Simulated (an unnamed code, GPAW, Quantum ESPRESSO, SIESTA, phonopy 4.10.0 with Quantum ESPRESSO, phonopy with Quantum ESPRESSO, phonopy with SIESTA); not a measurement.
# Calcium (Fm-3m): bases and programs for finite displacements

Wanted: supercells of Calcium (Fm-3m) of one size, with several sources of forces.

Method: DFT LDA, plane waves, GBRV ultrasoft pseudopotentials (first level), in Quantum ESPRESSO 7.5.

Report form: the programs' logs are mostly left out.

## Step 1: The starting structure

The structure is cubic, space group Fm-3m (No. 225). The conventional cell has a = 5.588 Å, b = 5.588 Å, c = 5.588 Å, α = 90.00°, β = 90.00°, γ = 90.00°. Nearest to Ca lie 12 Ca at 3.95 Å.

## Step 2: A first look

A cheap run with smearing and empty bands tells whether the crystal has a gap, which sets the smearing width and the k meshes later on.

This step: DFT LDA, scalar-relativistic, plane waves, PAW; PAW set soft_1 (unnamed code).

The input, input.yaml:

```yaml
crystal:
  lattice:
    - [0.0, 2.7942, 2.7942]
    - [2.7942, 0.0, 2.7942]
    - [2.7942, 2.7942, 0.0]
  atoms:
    - { symbol: Ca, position: [0.0, 0.0, 0.0] }
kpoints:
  mp_grid: { grid: [6, 6, 6] }
hamiltonian:
  xc: lda
  pseudopotentials: { kind: paw, paw: { folder: soft_1 }, xc_functional: pbe }
scf:
  occupations: { method: gaussian, width: 0.1 }
output:
  forces: true
  stress: true
  eigenvalues: true
```

Command:

```bash
> dft run input.yaml --threads 4 --pin off --max-ram 9216MiB --backend cpu --events-out ev --progress --plain --runs-dir out
```

It took 1.7 s on 4 threads of Intel Xeon at 2.50GHz (Skylake/Cascade Lake), shared host; peak memory 0.26 GiB.

Numbers from this step:

* pressure: -2.178 GPa
* volume per atom: 43.63 Å³
* gap on the k-mesh: 0 eV

No gap opens on this mesh, so smearing is kept; the start stands at -2.2 GPa.

## Step 3: The level's own cell, Quantum ESPRESSO LDA

A level has its own equilibrium cell, which is sought here; levels that aren't relaxed below take the first one's cell. Plane waves with GBRV ultrasoft potentials: the basis doesn't move with the atoms and converges with the cutoff.

This step: DFT LDA, plane waves, GBRV ultrasoft pseudopotentials (Quantum ESPRESSO 7.5).

The input, relax.py:

```python
import os
import numpy as np
from ase.io import read, write
from ase.calculators.espresso import Espresso, EspressoProfile
from ase.constraints import FixSymmetry
from ase.optimize import BFGS
from ase.filters import FrechetCellFilter

def calculator(label):
    return Espresso(profile=EspressoProfile(command='mpirun -n 4 pw.x -nk 4', pseudo_dir=os.path.abspath('pseudo')), directory=label,
                    pseudopotentials={'Ca': 'Ca.upf'}, kpts=(14, 14, 14),
                    input_data=dict(ecutwfc=54.0, ecutrho=324.0, occupations='smearing', smearing='fd', degauss=0.00735, conv_thr=1e-10,
                                    mixing_beta=0.7, electron_maxstep=200, tprnfor=True, tstress=True))

atoms = read('POSCAR')
atoms.set_constraint(FixSymmetry(atoms, symprec=1e-3))
atoms.calc = calculator('relax')
opt = BFGS(FrechetCellFilter(atoms), trajectory='relax.traj')
if not opt.run(fmax=0.002, steps=80):
    raise RuntimeError('relaxation not converged')
print('cell', atoms.cell.cellpar().round(4), 'volume per atom', round(atoms.get_volume() / len(atoms), 4))
```

The input, POSCAR:

```
Ca
 1.0000000000000000
     0.0000000000000000    2.7942000000000000    2.7942000000000000
     2.7942000000000000    0.0000000000000000    2.7942000000000000
     2.7942000000000000    2.7942000000000000    0.0000000000000000
 Ca 
   1
Direct
  0.0000000000000000  0.0000000000000000 -0.0000000000000000
```

Command:

```bash
> python relax.py
```

The steps of the relaxation:

| step | energy less that of the first step (eV) | volume (Å³) |
| --- | --- | --- |
| 1 | 0.0000 | 43.63 |
| 2 | -0.0132 | 42.56 |
| 3 | -0.0401 | 37.63 |
| 4 | -0.0405 | 38.09 |
| 5 | -0.0405 | 38.06 |

| conventional cell, symmetrised | before | after | change |
| --- | --- | --- | --- |
| a (Å) | 5.588 | 5.340 | -4.4 % |
| b (Å) | 5.588 | 5.340 | -4.4 % |
| c (Å) | 5.588 | 5.340 | -4.4 % |
| volume (Å³/atom) | 43.63 | 38.06 | -12.8 % |

The relaxed structure:

```
CELL_PARAMETERS angstrom
0.00000 2.66990 2.66990
2.66990 0.00000 2.66990
2.66990 2.66990 0.00000
ATOMIC_POSITIONS crystal
Ca 0.00000 0.00000 0.00000
```

Worked out from the results:

```
volume per atom : 38.06 Å³
```

The cutoff is raised for this step, since the stress converges more slowly than the forces and a low one would shrink the cell.

## Step 4: Displaced cells, Quantum ESPRESSO LDA (own cell)

Moving one atom of a 2×2×2 supercell by 0.02 Å and reading all forces gives a row of force constants; symmetry keeps the number of cells small.

The input, forces.py:

```python
import os
import numpy as np
from ase.io import read, write
from ase.calculators.espresso import Espresso, EspressoProfile
from glob import glob

def calculator(label):
    return Espresso(profile=EspressoProfile(command='mpirun -n 4 pw.x -nk 4', pseudo_dir=os.path.abspath('pseudo')), directory=label,
                    pseudopotentials={'Ca': 'Ca.upf'}, kpts=(6, 6, 6),
                    input_data=dict(ecutwfc=40.0, ecutrho=240.0, occupations='smearing', smearing='fd', degauss=0.00735, conv_thr=1e-10,
                                    mixing_beta=0.7, electron_maxstep=200, tprnfor=True, tstress=False))

forces = []
for name in sorted(glob('POSCAR-*')):
    atoms = read(name, format='vasp')
    atoms.calc = calculator(name.replace('POSCAR', 'disp'))
    forces.append(atoms.get_forces())
    print(name, 'energy', round(atoms.get_potential_energy(), 6), 'eV  largest force', round(float(abs(forces[-1]).max()), 5), 'eV/A', flush=True)
np.save('forces.npy', np.array(forces))
```

The input, POSCAR:

```
Ca
 1.0000000000000000
     0.0000000000000000    2.6699020000000013    2.6699020000000013
     2.6699020000000013    0.0000000000000000    2.6699020000000013
     2.6699020000000013    2.6699020000000013    0.0000000000000000
 Ca 
   1
Direct
  0.0000000000000000  0.0000000000000000 -0.0000000000000000
```

The input, displace.py:

```python
import phonopy
from phonopy.interface.calculator import read_crystal_structure, write_supercells_with_displacements

cell, info = read_crystal_structure('POSCAR', interface_mode='vasp')
ph = phonopy.Phonopy(cell, supercell_matrix=[2, 2, 2], primitive_matrix='P')
ph.generate_displacements(distance=0.02)
write_supercells_with_displacements('vasp', ph.supercell, ph.supercells_with_displacements)
ph.save('phonopy_disp.yaml')
print(len(ph.supercells_with_displacements), 'displaced supercells of', len(ph.supercell), 'atoms')
```

Command:

```bash
> python displace.py
> python forces.py
```

The largest force component is 0.031 eV/Å. The forces are taken at 40 Ry, well under the cutoff of the relaxation, so they carry a larger basis error.

## Step 5: Force constants by phonopy, Quantum ESPRESSO LDA (own cell)

Forces over shifts give the constants, symmetry fills in the rest, and the drift of the forces is removed so that the acoustic modes vanish at Γ. Only wavevectors that fit the supercell are exact.

The input, phonons.py:

```python
import numpy as np
import phonopy

ph = phonopy.load('phonopy_disp.yaml', produce_fc=False, is_nac=False)
f = np.load('forces.npy')
ph.forces = f - f.mean(axis=1, keepdims=True)
ph.produce_force_constants()
ph.symmetrize_force_constants()
ph.run_mesh([2, 2, 2], is_gamma_center=True)
for q, w, x in zip(ph.mesh.qpoints, ph.mesh.weights, ph.mesh.frequencies):
    print('q', np.round(q, 4), 'weight', w, 'THz', np.round(x, 3))
ph.run_mesh([15, 15, 15], is_gamma_center=True)
ph.run_thermal_properties(temperatures=[100, 300], cutoff_frequency=0.05)
for t, F, S, C in zip(*ph.thermal_properties.thermal_properties):
    print(f'T {t:.0f} K  F {F:.3f} kJ/mol  S {S:.3f} J/K/mol  Cv {C:.3f} J/K/mol')
```

Command:

```bash
> python phonons.py
```

Numbers from this step:

| Item | Value |
| --- | --- |
| share of modes beyond 3i cm⁻¹ on the dense interpolated mesh | 0 |
| mean frequency | 118.3 cm⁻¹ |
| Debye temperature (second moment) | 228 K |
| logarithmic mean frequency | 112.5 cm⁻¹ |
| lowest frequency on the path | 0 cm⁻¹ |
| lowest mode on the q mesh (acoustic ones at the zone centre apart) | 79.08 cm⁻¹ |
| zero-point energy per atom | 21.99 meV |
| heat capacity at 300 K | 24.24 J/(mol atoms K) |
| vibrational entropy at 300 K | 40.70 J/(mol atoms K) |

Frequencies (cm⁻¹) at each irreducible wavevector; negative means imaginary. Frequencies by wavevector:

| q (fractions) | star | mode 1 | mode 2 | mode 3 |
| --- | --- | --- | --- | --- |
| 0 0 0 | 1 | 0 | 0 | 0 |
| -0.5 0 0 | 4 | 79.08 | 79.08 | 165.3 |
| -0.5 -0.5 0 | 3 | 133.8 | 133.8 | 178.4 |

Phonopy, no LO-TO term. The phonon branches at the labelled points (cm⁻¹):

| point | branch 1 | branch 2 | branch 3 |
| --- | --- | --- | --- |
| Γ | 0 | 0 | 0 |
| halfway | 88 | 88 | 121 |
| X | 134 | 134 | 178 |
| halfway | 130 | 138 | 174 |
| U | 121 | 147 | 163 |
| jump to K | 121 | 147 | 163 |
| halfway | 65 | 93 | 128 |
| Γ | 0 | 0 | 0 |
| halfway | 56 | 56 | 117 |
| L | 79 | 79 | 165 |
| halfway | 103 | 122 | 162 |
| W | 129 | 154 | 154 |
| halfway | 132 | 139 | 171 |
| X | 134 | 134 | 178 |

Harmonic thermodynamic functions per atom, summed by phonopy over a mesh off the zone centre; melting is ignored. Thermodynamic functions:

| T (K) | F_vib (meV/atom) | S (J/mol-atom/K) | C_V (J/mol-atom/K) |
| --- | --- | --- | --- |
| 0 | 21.99 | 0 | 0 |
| 50 | 21.22 | 5.151 | 10.77 |
| 100 | 15.71 | 15.9 | 19.53 |
| 200 | -9.28 | 31.02 | 23.39 |
| 300 | -46.75 | 40.7 | 24.24 |
| 400 | -92.73 | 47.72 | 24.54 |
| 500 | -145.1 | 53.21 | 24.69 |
| 600 | -202.7 | 57.72 | 24.76 |
| 700 | -264.6 | 61.54 | 24.81 |
| 800 | -330.1 | 64.86 | 24.84 |
| 900 | -398.9 | 67.78 | 24.86 |
| 1000 | -470.5 | 70.4 | 24.88 |

The lowest mode on the 2×2×2 mesh, acoustic ones at Γ apart, lies at 79 cm⁻¹.

## Step 6: Relaxing the cell, GPAW LDA

A level has its own equilibrium cell, which is sought here; levels that aren't relaxed below take the first one's cell. Plane waves don't move with the atoms and converge with the cutoff; the PAW setups add fixed atomic parts.

This step: DFT LDA, scalar-relativistic, plane waves, GPAW PAW setups (GPAW 26.7.0).

The input, relax.py:

```python
import os
import numpy as np
from ase.io import read, write
from gpaw import GPAW, PW, FermiDirac
from ase.constraints import FixSymmetry
from ase.optimize import BFGS
from ase.filters import FrechetCellFilter

def calculator(label):
    return GPAW(mode=PW(650), xc='LDA', kpts={'size': (14, 14, 14), 'gamma': True}, occupations=FermiDirac(0.1),
                convergence={'forces': 1e-4, 'density': 1e-7}, maxiter=200, txt=label + '.txt')

atoms = read('POSCAR')
atoms.set_constraint(FixSymmetry(atoms, symprec=1e-3))
atoms.calc = calculator('relax')
opt = BFGS(FrechetCellFilter(atoms), trajectory='relax.traj')
if not opt.run(fmax=0.002, steps=80):
    raise RuntimeError('relaxation not converged')
print('cell', atoms.cell.cellpar().round(4), 'volume per atom', round(atoms.get_volume() / len(atoms), 4))
```

POSCAR is that of step 4.

Command:

```bash
> mpirun -n 4 gpaw python relax.py
```

Relaxation path:

| step | energy less that of the first step (eV) | volume (Å³) |
| --- | --- | --- |
| 1 | 0.0000 | 38.06 |
| 2 | 0.0000 | 38.02 |
| 3 | 0.0000 | 37.84 |

| conventional cell, symmetrised | before | after | change |
| --- | --- | --- | --- |
| a (Å) | 5.340 | 5.329 | -0.2 % |
| b (Å) | 5.340 | 5.329 | -0.2 % |
| c (Å) | 5.340 | 5.329 | -0.2 % |
| volume (Å³/atom) | 38.06 | 37.84 | -0.6 % |

Final coordinates:

```cif
data_structure
_symmetry_space_group_name_H-M 'P 1'
_symmetry_Int_Tables_number 1
_cell_length_a 3.7683
_cell_length_b 3.7683
_cell_length_c 3.7683
_cell_angle_alpha 60.000
_cell_angle_beta 60.000
_cell_angle_gamma 60.000
_cell_volume 37.84
loop_
_atom_site_label
_atom_site_type_symbol
_atom_site_fract_x
_atom_site_fract_y
_atom_site_fract_z
_atom_site_occupancy
Ca1 Ca 0.00000 0.00000 0.00000 1
```

Numbers from this step:

- volume per atom: 37.84 Å³

Its volume is 0.6 % below that of the first level. The cutoff is raised for this step, since the stress converges more slowly than the forces and a low one would shrink the cell.

## Step 7: Forces on displaced supercells, GPAW LDA (own cell)

The input, forces.py:

```python
import os
import numpy as np
from ase.io import read, write
from gpaw import GPAW, PW, FermiDirac
from glob import glob
from ase.parallel import parprint, world

def calculator(label):
    return GPAW(mode=PW(600), xc='LDA', kpts={'size': (6, 6, 6), 'gamma': True}, occupations=FermiDirac(0.1),
                convergence={'forces': 1e-4, 'density': 1e-7}, maxiter=200, txt=label + '.txt')

forces = []
for name in sorted(glob('POSCAR-*')):
    atoms = read(name, format='vasp')
    atoms.calc = calculator(name.replace('POSCAR', 'disp'))
    forces.append(atoms.get_forces())
    parprint(name, 'energy', round(atoms.get_potential_energy(), 6), 'eV  largest force', round(float(abs(forces[-1]).max()), 5), 'eV/A', flush=True)
if world.rank == 0:
    np.save('forces.npy', np.array(forces))
```

The input, POSCAR:

```
Ca
 1.0000000000000000
     0.0000000000000000    2.6646166999999972    2.6646166999999985
     2.6646166999999985    0.0000000000000000    2.6646166999999985
     2.6646166999999985    2.6646166999999972    0.0000000000000000
 Ca 
   1
Direct
  0.0000000000000000  0.0000000000000000  0.0000000000000000
```

displace.py is that of step 4.

Command:

```bash
> python displace.py
> mpirun -n 4 gpaw python forces.py
```

The run stopped without converging: “Errorcode: 42”.

The self-consistent cycle didn't settle within its iterations, so this level gives no phonons.

## Step 8: The level's own cell, SIESTA LDA DZP

A level has its own equilibrium cell, which is sought here; levels that aren't relaxed below take the first one's cell. Strictly confined atomic orbitals (DZP) keep the basis small; forces then carry an error of the basis and a ripple from the real-space grid.

This step: DFT LDA, numerical atomic orbitals (DZP), PseudoDojo norm-conserving pseudopotentials converted to PSML (SIESTA 5.4.2).

The input, relax.py:

```python
import os
import numpy as np
from ase.io import read, write
from ase.units import Rydberg
from ase.calculators.siesta import Siesta
from ase.calculators.siesta.parameters import Species
from ase.constraints import FixSymmetry
from ase.optimize import BFGS
from ase.filters import FrechetCellFilter

def calculator(label):
    return Siesta(label='siesta', directory=label, command='mpirun -n 4 siesta < PREFIX.fdf > PREFIX.out', xc='PW92', basis_set='DZP',
                  energy_shift=0.005 * Rydberg, mesh_cutoff=800 * Rydberg, spin='non-polarized', pseudo_path=os.path.abspath('pseudo'), symlink_pseudos=True,
                  species=[Species(symbol=e, basis_set='DZP', pseudopotential=e + '.psml') for e in ['Ca']],
                  fdf_arguments={'kgrid.MonkhorstPack': ['14 0 0 0.0', '0 14 0 0.0', '0 0 14 0.0'], 'SCF.DM.Tolerance': 1e-6, 'MaxSCFIterations': 200, 'SCF.MustConverge': True,
                                 'ElectronicTemperature': '0.1 eV', 'SCF.Mixer.Weight': 0.2, 'SCF.Mixer.History': 8, 'Diag.ParallelOverK': True,
                                 'Grid.CellSampling': ['0.5 0.5 0.0', '0.5 0.0 0.5', '0.0 0.5 0.5']})

atoms = read('POSCAR')
atoms.set_constraint(FixSymmetry(atoms, symprec=1e-3))
atoms.calc = calculator('relax')
opt = BFGS(FrechetCellFilter(atoms), trajectory='relax.traj')
if not opt.run(fmax=0.002, steps=80):
    raise RuntimeError('relaxation not converged')
print('cell', atoms.cell.cellpar().round(4), 'volume per atom', round(atoms.get_volume() / len(atoms), 4))
```

The input, POSCAR:

```
Ca
 1.0000000000000000
     0.0000000000000000    2.6699020000000013    2.6699020000000013
     2.6699020000000013    0.0000000000000000    2.6699020000000013
     2.6699020000000013    2.6699020000000013    0.0000000000000000
 Ca 
   1
Direct
  0.0000000000000000  0.0000000000000000 -0.0000000000000000
```

Command:

```bash
> python relax.py
```

The steps of the relaxation:

| step | energy less that of the first step (eV) | volume (Å³) |
| --- | --- | --- |
| 1 | 0.0000 | 38.06 |
| 2 | -0.1200 | 41.20 |
| 3 | -0.2166 | 47.68 |
| 4 | -0.2191 | 48.88 |
| 5 | -0.2192 | 49.11 |

| conventional cell, symmetrised | before | after | change |
| --- | --- | --- | --- |
| a (Å) | 5.340 | 5.813 | +8.9 % |
| b (Å) | 5.340 | 5.813 | +8.9 % |
| c (Å) | 5.340 | 5.813 | +8.9 % |
| volume (Å³/atom) | 38.06 | 49.11 | +29.0 % |

Final coordinates:

```cif
data_structure
_symmetry_space_group_name_H-M 'P 1'
_symmetry_Int_Tables_number 1
_cell_length_a 4.1105
_cell_length_b 4.1105
_cell_length_c 4.1105
_cell_angle_alpha 60.000
_cell_angle_beta 60.000
_cell_angle_gamma 60.000
_cell_volume 49.11
loop_
_atom_site_label
_atom_site_type_symbol
_atom_site_fract_x
_atom_site_fract_y
_atom_site_fract_z
_atom_site_occupancy
Ca1 Ca 0.00000 0.00000 0.00000 1
```

Worked out from the results:

- volume per atom: 49.11 Å³

Its volume is 29.0 % above that of the first level, more than one functional should allow: the basis or the potentials of one of the two are at fault.

## Step 9: Forces on displaced supercells, SIESTA LDA DZP (own cell)

The input, forces.py:

```python
import os
import numpy as np
from ase.io import read, write
from ase.units import Rydberg
from ase.calculators.siesta import Siesta
from ase.calculators.siesta.parameters import Species
from glob import glob

def calculator(label):
    return Siesta(label='siesta', directory=label, command='mpirun -n 4 siesta < PREFIX.fdf > PREFIX.out', xc='PW92', basis_set='DZP',
                  energy_shift=0.005 * Rydberg, mesh_cutoff=800 * Rydberg, spin='non-polarized', pseudo_path=os.path.abspath('pseudo'), symlink_pseudos=True,
                  species=[Species(symbol=e, basis_set='DZP', pseudopotential=e + '.psml') for e in ['Ca']],
                  fdf_arguments={'kgrid.MonkhorstPack': ['6 0 0 0.0', '0 6 0 0.0', '0 0 6 0.0'], 'SCF.DM.Tolerance': 1e-6, 'MaxSCFIterations': 200, 'SCF.MustConverge': True,
                                 'ElectronicTemperature': '0.1 eV', 'SCF.Mixer.Weight': 0.2, 'SCF.Mixer.History': 8, 'Diag.ParallelOverK': True,
                                 'Grid.CellSampling': ['0.5 0.5 0.0', '0.5 0.0 0.5', '0.0 0.5 0.5']})

forces = []
for name in sorted(glob('POSCAR-*')):
    atoms = read(name, format='vasp')
    atoms.calc = calculator(name.replace('POSCAR', 'disp'))
    forces.append(atoms.get_forces())
    print(name, 'energy', round(atoms.get_potential_energy(), 6), 'eV  largest force', round(float(abs(forces[-1]).max()), 5), 'eV/A', flush=True)
np.save('forces.npy', np.array(forces))
```

The input, POSCAR:

```
Ca
 1.0000000000000000
     0.0000000000000000    2.9065624000000008    2.9065624000000025
     2.9065624000000003    0.0000000000000000    2.9065624000000017
     2.9065624000000003    2.9065624000000003    0.0000000000000000
 Ca 
   1
Direct
  0.0000000000000000  0.0000000000000000  0.0000000000000000
```

displace.py is that of step 7.

Command:

```bash
> python displace.py
> python forces.py
```

Worked out from the results:

| Quantity | Value |
| --- | --- |
| net force left over, by displaced cell | 1.00e-5 eV/Å |

The largest force component is 0.028 eV/Å.

[end of part 1 of 2]

[Host names and launcher messages were left out of these logs when they were recorded.]

[Logs are printed without paths, hosts, clocks, repeated set-up lines and the standing remarks that a program may print on its own settings, such as how far it seeks lower states.]

[Hosts, paths, dates, database ids (printed as entryN), source tags and the programs' standing remarks are cut or masked in the printed files.]
